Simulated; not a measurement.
# Monolayer T-GeI2, strain +1 %: surface electronic structure

How far below the vacuum do the levels of monolayer T-GeI2, strain +1 % lie, and where along the normal do they sit? Spin–orbit coupling is left out of the bands unless a step names it.

Program: an electronic-structure code. Level of theory: DFT, PBEsol, plane-wave PAW, scalar-relativistic; PAW set soft_1. Results are calculated unless marked as measured.

**1. The structure**

The cell holds 3 atoms: 2 I and 1 Ge. Cell: a = 4.171 Å, b = 4.171 Å, c = 18.395 Å, α = 90.0°, β = 90.0°, γ = 120.0°. It derives from GeI2. How the cell was made: sheets cut from a layered crystal; 1 sheet; biaxial strain (%): 1. Regions: L1, 1 atom (1 I); L2, 1 atom (1 Ge); L3, 1 atom (1 I). Vacuum lies along c.

**2. Relaxing the atoms**

Levels and vacuum steps follow bond lengths, so the atoms are relaxed first. A dispersion term is on.

Input file input.yaml:

```yaml
crystal:
  lattice:
    - [4.1713, 0.0, 0.0]
    - [-2.08565, 3.6124517672, 0.0]
    - [0.0, 0.0, 18.395]
  atoms:
    - { symbol: I, position: [0.333333333, 0.666666667, 0.592280511] }
    - { symbol: Ge, position: [0.0, 0.0, 0.5] }
    - { symbol: I, position: [0.666666667, 0.333333333, 0.407719489] }
kpoints:
  mp_grid: { grid: [6, 6, 1] }
scf:
  occupations: { method: fermi_dirac, width: 0.02 }
  n_extra_bands: 8
hamiltonian:
  xc: pbesol
  pseudopotentials: { kind: paw, paw: { folder: soft_1 }, xc_functional: pbe }
  dispersion: d3bj
output:
  forces: true
  write_potential: true
  volumetric_format: []
relax:
  f_tol: 0.03
  max_steps: 45
```

Run with:

```
$ dft run input.yaml --threads 4 --pin off --max-ram 11264MiB --backend cpu --events-out ev --progress --plain --runs-dir out
```

Numbers of over 12 decimals in the logs are rounded to 6 here.

The log of the run:

```text
scf.n_extra_bands = 8 over 24 filled bands (N_el = 48.0): the run solves 32 bands
Engine: dft, aarch64-unknown-linux-gnu
Pseudopotentials: kind: paw
Pseudopotential: I, paw, valence charge 17, recommended cutoff 420 eV (normal), soft_1/I.paw
Pseudopotential: Ge, paw, valence charge 14, recommended cutoff 420 eV (normal), soft_1/Ge.paw
Functional definition: PBEsol
  exchange = pbesol_x
  correlation = pbesol_c
Crystal: 3 atoms, lattice volume = 277.187 Å³
Basis set: ecut = 420 eV, 5359 PW (Γ), exchange–correlation on 60×60×250 points (8 copies of the dense FFT grid, shifted against one another)
Bands: 32, of which v1, the nominal top of the filled ones, is band 24 counted from 1 (23 counted from 0)
Symmetry: 12 space group operations
Space group: P-3m1 (ITA 164), of the structure as read, at distance tolerance 6.5e-5 Å
k-points: 7 of 36
Non-local potential: I, projectors of the file, l = 0: 2, l = 1: 2, l = 2: 2, l = 3: 1
Non-local potential: Ge, projectors of the file, l = 0: 2, l = 1: 2, l = 2: 3, l = 3: 1
PAW form: soft (Blöchl's): semilocal exchange-correlation on the pseudo side does not see the compensation charge
PAW frozen core: I, regenerated for the run's functional, and the local potential with it (the file was generated under x = pbe(κ = 0.804, μ = 0.219515), c = pbe(β = 0.066725))
PAW frozen core: Ge, regenerated for the run's functional, and the local potential with it (the file was generated under x = pbe(κ = 0.804, μ = 0.219515), c = pbe(β = 0.066725))
PAW one-centre angular grid: I, 590 points (default); XC on 64 Gauss nodes
PAW one-centre angular grid: Ge, 590 points (default); XC on 64 Gauss nodes
Initial density: superposition of atomic densities (neutral atoms: chi_scale 0, normalization atom)
Initial wavefunctions: pseudopotential atomic-orbital guess
Functional: x = pbesol(κ = 0.804, μ = 0.123457), c = pbesol(β = 0.046)
iter 1 solved again at ethr=3.82e-4 eV; its pass at ethr=3.10e-3 eV (dr2=1.83e-1 eV) is discarded
SCF iter   1: F=—  HF=-19119.840660 eV  |F-HF|=—  |Δ(HF+E_count)|=         —  Δρ=6.75e-3  dr2=1.75e-1  ethr=3.82e-4  ⟨swp⟩=2.3  Hψ=1583  notcnv=0
preconditioner: auto → Resta (q_TF=auto, 2.037 Å⁻¹)  ε∞=1.8  [insulator: Δε(μ)=2.080 eV  Ē_g=10.545 eV  σ=0.020 eV  W_gap=1.00  n_scr=52 (ndim 8)  ℏωp=9.5 eV  f_vac=0.623  D(μ)=0.00/eV (n_scr^D=0)  ε∞_Penn≈1.8  vacuum switching on, ρ_ref=8.1e-3 e/Å³]
SCF iter   2: F=—  HF=-19119.807501 eV  |F-HF|=—  |Δ(HF+E_count)|=   3.32e-2  Δρ=3.20e-3  dr2=2.68e-2  ethr=3.64e-4  ⟨swp⟩=3.3  Hψ=381  notcnv=0
SCF iter   3: F=—  HF=-19119.806304 eV  |F-HF|=—  |Δ(HF+E_count)|=   1.20e-3  Δρ=1.23e-3  dr2=7.98e-3  ethr=5.59e-5  ⟨swp⟩=4.1  Hψ=440  notcnv=0  defer=21
SCF iter   4: F=—  HF=-19119.805031 eV  |F-HF|=—  |Δ(HF+E_count)|=   1.27e-3  Δρ=3.82e-4  dr2=3.00e-4  ethr=1.66e-5  ⟨swp⟩=3.0  Hψ=309  notcnv=0  defer=21
SCF iter   5: F=-19119.805134 eV  HF=-19119.805126 eV  |F-HF|=8.26e-6  |Δ(HF+E_count)|=   9.49e-5  Δρ=9.77e-5  dr2=1.68e-5  ethr=4.69e-8  ⟨swp⟩=11.1  Hψ=1837  notcnv=0
SCF 1 converged in 5 iterations: F = -19119.805134 eV  dr2 = 1.68e-5
  greatest PAW one-centre occupation: 0.999 electrons in one spin orbital (limit 2), on the I atom at site 2 (counted from 0), in its partial waves of l = 2
relax step   1: F+E_penalty+E_count = -19119.80513425 eV  Δ(F+E_penalty+E_count) = +0.000e0 eV  max|allowed force component| = 1.589e-1 eV/Å  Δτ_max = 0.0000 Å  (5 SCF iters, dr2 threshold 2.25e-5 eV, accepted)
Initial density: handed on by an earlier stage of this run
Initial wavefunctions: those handed on with the density
iter 1 solved again at ethr=1.39e-5 eV; its pass at ethr=3.10e-3 eV (dr2=6.68e-3 eV) is discarded
SCF iter   1: F=—  HF=-19119.810317 eV  |F-HF|=—  |Δ(HF+E_count)|=         —  Δρ=9.19e-4  dr2=5.50e-3  ethr=1.39e-5  ⟨swp⟩=2.7  Hψ=863  notcnv=0  defer=23
preconditioner: auto → Resta (q_TF=auto, 2.037 Å⁻¹)  ε∞=1.8  [insulator: Δε(μ)=2.112 eV  Ē_g=10.339 eV  σ=0.020 eV  W_gap=1.00  n_scr=52 (ndim 8)  ℏωp=9.5 eV  f_vac=0.621  D(μ)=0.00/eV (n_scr^D=0)  ε∞_Penn≈1.8  vacuum switching on, ρ_ref=7.8e-3 e/Å³]
SCF iter   2: F=—  HF=-19119.809191 eV  |F-HF|=—  |Δ(HF+E_count)|=   1.13e-3  Δρ=3.92e-4  dr2=7.42e-4  ethr=1.15e-5  ⟨swp⟩=3.0  Hψ=300  notcnv=0  defer=23
SCF iter   3: F=—  HF=-19119.808899 eV  |F-HF|=—  |Δ(HF+E_count)|=   2.93e-4  Δρ=2.21e-4  dr2=1.08e-4  ethr=1.55e-6  ⟨swp⟩=2.6  Hψ=300  notcnv=0  defer=23
SCF iter   4: F=—  HF=-19119.808883 eV  |F-HF|=—  |Δ(HF+E_count)|=   1.59e-5  Δρ=5.65e-5  dr2=7.33e-6  ethr=2.25e-7  ⟨swp⟩=2.0  Hψ=252  notcnv=0  defer=23
SCF iter   5: F=-19119.808883 eV  HF=-19119.808883 eV  |F-HF|=1.10e-7  |Δ(HF+E_count)|=   8.20e-8  Δρ=9.12e-6  dr2=2.43e-7  ethr=3.29e-9  ⟨swp⟩=11.0  Hψ=1651  notcnv=0
SCF 2 converged in 5 iterations: F = -19119.808883 eV  dr2 = 2.43e-7
relax step   2: F+E_penalty+E_count = -19119.80888317 eV  Δ(F+E_penalty+E_count) = -3.749e-3 eV  max|allowed force component| = 8.571e-2 eV/Å  Δτ_max = 0.0532 Å  (5 SCF iters, dr2 threshold 1.58e-6 eV, accepted)
SCF iter   1: F=—  HF=-19119.810803 eV  |F-HF|=—  |Δ(HF+E_count)|=         —  Δρ=3.28e-4  dr2=6.88e-4  ethr=1.36e-5  ⟨swp⟩=5.6  Hψ=533  notcnv=0  defer=23
preconditioner: auto → Resta (q_TF=auto, 2.037 Å⁻¹)  ε∞=1.8  [insulator: Δε(μ)=2.056 eV  Ē_g=10.362 eV  σ=0.020 eV  W_gap=1.00  n_scr=52 (ndim 8)  ℏωp=9.5 eV  f_vac=0.623  D(μ)=0.00/eV (n_scr^D=0)  ε∞_Penn≈1.8  vacuum switching on, ρ_ref=7.8e-3 e/Å³]
SCF iter   2: F=—  HF=-19119.810686 eV  |F-HF|=—  |Δ(HF+E_count)|=   1.16e-4  Δρ=1.31e-4  dr2=8.62e-5  ethr=1.43e-6  ⟨swp⟩=2.0  Hψ=328  notcnv=0  defer=23
SCF iter   3: F=—  HF=-19119.810525 eV  |F-HF|=—  |Δ(HF+E_count)|=   1.62e-4  Δρ=7.66e-5  dr2=1.20e-5  ethr=1.80e-7  ⟨swp⟩=2.9  Hψ=351  notcnv=0  defer=23
SCF iter   4: F=—  HF=-19119.810523 eV  |F-HF|=—  |Δ(HF+E_count)|=   1.93e-6  Δρ=1.94e-5  dr2=8.66e-7  ethr=2.50e-8  ⟨swp⟩=2.0  Hψ=250  notcnv=0  defer=23
SCF iter   5: F=-19119.810523 eV  HF=-19119.810523 eV  |F-HF|=2.03e-8  |Δ(HF+E_count)|=   5.80e-8  Δρ=3.24e-6  dr2=3.02e-8  ethr=2.08e-10  ⟨swp⟩=10.4  Hψ=1486  notcnv=0
SCF 3 converged in 5 iterations: F = -19119.810523 eV  dr2 = 3.02e-8
relax step   3: F+E_penalty+E_count = -19119.81052267 eV  Δ(F+E_penalty+E_count) = -1.639e-3 eV  max|allowed force component| = 3.266e-3 eV/Å  Δτ_max = 0.0184 Å  (5 SCF iters, accepted)
NSCF: frozen V_eff on 7 k-points
the band table was solved once a step of the walk had ended and its energy, with any forces and stress, was formed, with the checks that follow a solve (1582 applications of the Hamiltonian). They found nothing against the state; the energy, forces and stress were not computed again (output.eigenvalues in the input reference)
SCF converged after 5 iterations
Free energy (F): -19119.810523 eV
Harris-Foulkes:  -19119.810523 eV  (|F-HF|=2.03e-8)
Internal energy: -19119.810523 eV  (E = F + TS)
E sigma→0 (E₀):  -19119.810523 eV
Fermi energy:    -0.294554 eV
--- Per-component energies (eV) ---
  E_band       = -1278.402252
  E_kinetic    = 409.384898
  E_local      = -27700.407103  (includes V_loc(G=0)·N_el)
  E_nonlocal   = 446.335959
  E_hartree    = 13392.014042
  E_xc         = -285.982800
  E_vxc        = -287.074973  (∫ρ·V_xc dr)
  E_paw        = -11369.476076  (= ΣΔE_a)
  E_vpaw       = -930.668434  (= ΣTr[D̂ρ^β])
  E_aug_tail   = -0.004914  (compensation charges beyond the density's cutoff)
  E_ewald      = 5987.160305
  E_disp       = -0.577043  (pairwise vdW)
  E_core_change = 1.742210  (= ΣΔE_core)
  E_smearing   = -0.000000  (= −TS)
  E_closure    = 0.000000  (closes the sum)
  Σ components = -19119.810523   (vs F -19119.810523, Δ=0.00e0)
--- Forces (eV/Å), atoms counted from 1 ---
  atom   1  I      0.00000000    -0.00000000    -0.00326598
  atom   2  Ge     0.00000000     0.00000000     0.00000000
  atom   3  I      0.00000000     0.00000000     0.00326598
  max |Σ_I F_I| component: 4.34e-19 eV/Å
--- Band table (eV; the first three rows and the last of 7) ---
  k-point 0: bands = [... 20 lower, -2.5078, -2.2556, -2.2556, -1.8977, 0.7181, 1.3639, 1.3639, 3.8230, ... 4 higher]
  k-point 1: bands = [... 20 lower, -3.0180, -2.9479, -2.1925, -1.3438, 1.1518, 1.7036, 1.9132, 4.1871, ... 4 higher]
  k-point 2: bands = [... 20 lower, -3.5944, -2.8375, -2.3798, -2.0085, 1.5195, 2.1426, 2.4085, 3.8942, ... 4 higher]
  k-point 6: bands = [... 20 lower, -4.6710, -2.9215, -2.9215, -1.6947, 2.2359, 2.2359, 2.7747, 5.7274, ... 4 higher]
--- Relaxed structure (3 steps of the walk, 3 accepted, 0 SCFs on fresh bases) ---
  F+E_penalty+E_count = -19119.81052267 eV   max|allowed force component| = 3.266e-3 eV/Å
  atoms:
    - { symbol: I, position: [0.333333, 0.666667, 0.594176] }
    - { symbol: Ge, position: [0, 0, 0.5] }
    - { symbol: I, position: [0.666667, 0.333333, 0.405824] }
```

The job ended after 3.1 s (4 threads of Arm Neoverse V1, shared host; peak memory 0.56 GiB; 11 s of CPU time).

The steps of the relaxation:

```csv
step,energy less that of the first step (eV),largest force component (eV/Å)
1,0.0000,0.1589
2,-0.0037,0.0857
3,-0.0054,0.0033
```

The run keeps the 12 symmetry operations that it works with, so distortions that break them were not tested.

The atoms that moved most (Å):

```csv
atom,dx,dy,dz,length
I1,0.000,0.000,0.035,0.035
I3,0.000,0.000,-0.035,0.035
```

Final coordinates:

```xyz
3
Lattice="4.1713 0.0000 0.0000 -2.0857 3.6125 0.0000 0.0000 0.0000 18.3950" Properties=species:S:1:pos:R:3
I     0.0000    2.4083   10.9299
Ge    0.0000    0.0000    9.1975
I     2.0857    1.2042    7.4651
```

This step gave:

- free energy: -19119.8105 eV
- Fermi energy: -0.2946 eV
- symmetry operations: 12
- gap on the k-mesh: 2.062 eV
- ionisation potential, upper face: 5.742 eV
- upper vacuum level less the lowest empty level (Kohn–Sham affinity): 3.680 eV
- ionisation potential, lower face: 5.742 eV

The relaxation ends 1.8 meV an atom lower, with a largest force component of 0.0033 eV/Å.

**3. Bands by layer**

The main run: bands along the zone's path, the projected DOS and the planar potential.

Input file input.yaml:

```yaml
crystal:
  lattice:
    - [4.1713000002, 0.0, 0.0]
    - [-2.0856500001, 3.612451767, 0.0]
    - [0.0, 0.0, 18.395]
  atoms:
    - { symbol: I, position: [0.3333333333, 0.6666666667, 0.5941758039] }
    - { symbol: Ge, position: [0.0, 0.0, 0.5] }
    - { symbol: I, position: [0.6666666667, 0.3333333333, 0.4058241961] }
kpoints:
  mp_grid: { grid: [6, 6, 1] }
scf:
  occupations: { method: fermi_dirac, width: 0.02 }
  n_extra_bands: 8
hamiltonian:
  xc: pbesol
  pseudopotentials: { kind: paw, paw: { folder: soft_1 }, xc_functional: pbe }
output:
  forces: true
  write_potential: true
  volumetric_format: []
  dos:
    projected: true
    de: 0.05
    e_range: [-30, 12]
    method: { smearing: { sigma: 0.12, scheme: gaussian } }
  eigenstates:
    kpoints:
      - [0.33333333, 0.33333333, 0.0]
      - [0.31666667, 0.31666667, 0.0]
      - [0.3, 0.3, 0.0]
      - [0.28333333, 0.28333333, 0.0]
      - [0.26666667, 0.26666667, 0.0]
      - [0.25, 0.25, 0.0]
      # [... 40 more points ...]
      - [0.36666667, 0.26666667, 0.0]
      - [0.35, 0.3, 0.0]
    e_range: [-8.0, 6.0]
    unfold:
      supercell_matrix: [[1, 0, 0], [0, 1, 0], [0, 0, 1]]
      layers:
        axis: 3
        edges: [0.188374, 0.429369, 0.467382, 0.532618, 0.570631, 0.811626]
```

The log of the run:

```text
[...]
Crystal: 3 atoms, lattice volume = 277.187 Å³
Basis set: ecut = 420 eV, 5359 PW (Γ), exchange–correlation on 60×60×250 points (8 copies of the dense FFT grid, shifted against one another)
Bands: 32, of which v1, the nominal top of the filled ones, is band 24 counted from 1 (23 counted from 0)
Symmetry: 12 space group operations
[...]
k-points: 7 of 36
[...]
SCF iter   7: F=-19119.233480 eV  HF=-19119.233480 eV  |F-HF|=4.42e-8  |Δ(HF+E_count)|=   8.22e-8  Δρ=5.93e-6  dr2=8.70e-8  ethr=2.08e-10  ⟨swp⟩=18.4  Hψ=2227  notcnv=0
SCF 1 converged in 7 iterations: F = -19119.233480 eV  dr2 = 8.70e-8
[...]
NSCF: frozen V_eff on 48 k-points
WARN: The input density's exchange-correlation potential varies sharply where the density is thin. Do not read a vacuum level from v_tot or v_xc, or from such a field of the output density. On a cell that repeats whose density bears no net charge and no dipole along the vacuum's axis use v_es (v_loc + v_h of the components); under efield.dipole_correction with no amplitude use v_es + v_field, which holds any external [...]
SCF converged after 7 iterations
Free energy (F): -19119.233480 eV
[...]
Internal energy: -19119.233480 eV  (E = F + TS)
E sigma→0 (E₀):  -19119.233480 eV
Fermi energy:    -0.294919 eV
[...]
--- Forces (eV/Å), atoms counted from 1 ---
  atom   1  I      0.00000000    -0.00000000     0.04401694
  atom   2  Ge     0.00000000    -0.00000000     0.00000000
  atom   3  I     -0.00000000     0.00000000    -0.04401694
  max |Σ_I F_I| component: 9.25e-18 eV/Å
--- Band table (eV; the first three rows and the last of 7) ---
  k-point 0: bands = [... 20 lower, -2.5082, -2.2560, -2.2560, -1.8980, 0.7177, 1.3635, 1.3635, 3.8228, ... 4 higher]
  k-point 1: bands = [... 20 lower, -3.0183, -2.9482, -2.1929, -1.3442, 1.1515, 1.7032, 1.9128, 4.1869, ... 4 higher]
  k-point 2: bands = [... 20 lower, -3.5948, -2.8378, -2.3802, -2.0089, 1.5191, 2.1423, 2.4081, 3.8938, ... 4 higher]
  k-point 6: bands = [... 20 lower, -4.6714, -2.9218, -2.9218, -1.6950, 2.2355, 2.2355, 2.7743, 5.7270, ... 4 higher]
```

Wall time 6.2 s (4 threads); peak memory 0.62 GiB.

Numbers from this step:

```
free energy                                                         : -19119.2335 eV
Fermi energy                                                        : -0.2949 eV
zero of energy                                                      : valence-band maximum
share of occupied states in no projected shell                      : 0.0037 of the occupied states in the window
ionisation potential, upper face                                    : 5.705 eV
upper vacuum level less the lowest empty level (Kohn–Sham affinity) : 3.681 eV
ionisation potential, lower face                                    : 5.705 eV
gap on the path                                                     : 2.024 eV
```

A(k,E), total over k along the path and E. Zero: valence-band maximum.

Values in eV⁻¹, 12 rows by 16 columns, each cell a mean:
```
2.35 2.03 1.91 1.64 0.85 0.26 0.19 0.20 0.53 1.34 1.73 1.82 1.84 1.98 2.35 2.38
0.40 0.80 1.01 1.34 2.10 2.30 1.87 2.04 2.18 1.56 1.23 1.13 1.11 0.98 0.56 0.37
0.07 0.09 0.11 0.14 0.24 0.65 1.12 0.95 0.49 0.23 0.15 0.13 0.13 0.10 0.08 0.07
0.07 0.08 0.09 0.11 0.14 0.16 0.17 0.16 0.15 0.11 0.09 0.07 0.07 0.07 0.07 0.07
0.52 0.67 0.84 0.93 0.98 0.95 0.48 0.78 1.00 0.78 0.25 0.14 0.13 0.16 0.37 0.50
0.78 0.75 0.75 0.82 1.36 2.05 3.49 2.52 1.31 1.37 1.82 1.76 1.63 1.35 0.94 0.79
1.79 1.66 1.65 2.16 2.05 2.79 2.11 2.71 2.89 2.13 1.52 1.44 1.53 1.69 1.80 1.80
0.46 1.04 1.25 1.42 1.72 0.47 0.21 0.26 0.99 1.38 1.63 1.81 1.85 1.78 1.07 0.46
2.52 1.95 1.67 0.93 0.18 0.08 0.07 0.07 0.12 0.63 0.96 0.60 0.38 0.59 1.67 2.51
0.25 0.25 0.16 0.08 0.06 0.05 0.04 0.04 0.05 0.07 0.18 0.60 0.82 0.76 0.47 0.26
0.06 0.05 0.04 0.03 0.04 0.05 0.05 0.05 0.05 0.04 0.04 0.05 0.06 0.06 0.06 0.06
0.03 0.03 0.02 0.02 0.19 0.38 0.47 0.44 0.29 0.10 0.02 0.02 0.03 0.03 0.03 0.03
```
Columns: k along the path (Å⁻¹) from 0 to 2.38; rows upwards: E (eV) from -6.65 to 4.17.

A(k,E), top over k along the path and E. Zero: valence-band maximum.

Ten even steps from '_' (0.00 eV⁻¹) to '@' (1.53 eV⁻¹), each cell a mean:
```
::--------....______________________........::::::..::----::
--::::....::--::..______________..::::::------::----==------
____..........::::::::......::::::......::::::::::..________
________________..::::::::::::::......______________________
______________________......________________________________
____________________________________________________________
____________________________________________________________
____________________________________________________________
......::::::::::::::::..__..::::::::..__________________....
::::::......______....------::....::::--....______::::::::::
..........::::--==++**%%@@%%++--------==++++++++==::........
++++==----==++++====++**==++****==--------======++++++++++++
..::::--------::--++==::::::--==++==--::....................
____..::::....::==::__________..::::----========--::..______
..::--::..::----________________..::..............------::..
**==--------..______________________..::..__________..--==**
..........______________________________::::::..::::::::::..
______________________________________________..____________
____________________________________________________________
____________________________________________________________
____________________________________________________________
____________________________________________________________
```
Columns: k along the path (Å⁻¹) from 0 to 2.38; rows upwards: E (eV) from -6.65 to 4.17.

A(k,E), middle over k along the path and E. Zero: valence-band maximum.

Ten even steps from '0' (0.00 eV⁻¹) to '9' (1.02 eV⁻¹), each cell a mean:
```
456653110000000001233444444554
985346764210001146788887899899
113556688886668975443322222211
000001124689998653211000000000
000000000012321100000000000000
000000000000000000000000000000
000000000000000000000000000000
000000000000000000000000000000
001111222221012221100000000000
111110000012331001221000012111
000000011223542100012333210000
221111112234244432212222222222
001111212431112333321111000000
000121124200000121233444421000
112223431000000012101111234311
655443100000000000221000001356
222110000000000000012221222222
000000000000000000000001000000
000000000000000000000000000000
000000000000000000000000000000
000000000000000000000000000000
000000001223332210000000000000
```
Columns: k along the path (Å⁻¹) from 0 to 2.38; rows upwards: E (eV) from -6.65 to 4.17.

Peaks of A(k,E) at the labelled points: for each region the eleven nearest the zero at most, each over 6 % of that point's highest, and the highest may be left out; weight and spread sum the levels within three half widths or 0.3 eV, so near peaks share levels. Peaks of the spectral function, the first 40 of 53 rows:

```csv
point,weight on,E (eV),A (1/eV),weight near the peak,rms spread of levels (eV)
K,total,-3.59,4.777,3,0.129
K,total,-1.57,4.31,2,0
K,total,-0.35,2.208,1,0
K,total,3.59,4.394,2,0
K,total,4.11,2.437,1,0
K,top,-3.59,1.212,0.804,0.133
K,top,-3.35,0.937,0.804,0.133
K,top,-1.57,1.423,0.661,0
K,top,-0.35,0.797,0.363,0
K,top,3.59,0.888,0.401,0
K,top,4.11,0.559,0.234,0
K,middle,-3.59,1.068,0.549,0.085
K,middle,-1.57,0.435,0.199,0
K,middle,-0.35,0.325,0.148,0
K,middle,3.59,1.735,0.81,0
K,middle,4.11,0.43,0.142,0
Γ,total,-1.77,2.537,1,0
Γ,total,-1.15,5.671,4,0.126
Γ,total,-0.93,5.793,5,0.224
Γ,total,-0.57,3.093,3,0.169
Γ,total,2.07,2.383,1,0
Γ,total,2.71,4.393,2,0
Γ,top,-1.77,0.752,0.295,0
Γ,top,-1.13,1.732,1.286,0.126
Γ,top,-0.93,1.902,1.498,0.202
Γ,top,2.07,0.417,0.175,0
Γ,top,2.71,0.647,0.29,0
Γ,middle,-1.77,0.273,0.103,0
Γ,middle,-1.15,0.741,0.424,0.116
Γ,middle,-0.57,0.562,0.355,0.173
Γ,middle,2.07,0.48,0.176,0
Γ,middle,2.71,2.005,0.934,0
M,total,-4.15,2.174,1,0
M,total,-2.65,3.022,2,0.104
M,total,-2.51,3.04,2,0.104
M,total,-1.55,2.642,2,0.207
M,total,-1.09,3.987,2,0.055
M,total,2.85,2.282,1,0
M,total,3.67,3.436,2,0.079
M,top,-4.15,0.585,0.269,0
```

[end of part 1 of 2]

[Logs are printed without paths, hosts, clocks, repeated set-up lines and the standing remarks that a program may print on its own settings, such as how far it seeks lower states.]

[Hosts, paths, dates, database ids (printed as entryN), source tags and the programs' standing remarks are cut or masked in the printed files.]

[Maps of the electrostatic potential energy from the program leave out the sawtooth potential of an applied field or a dipole correction, so their vacuum need not be flat; work functions include it.]
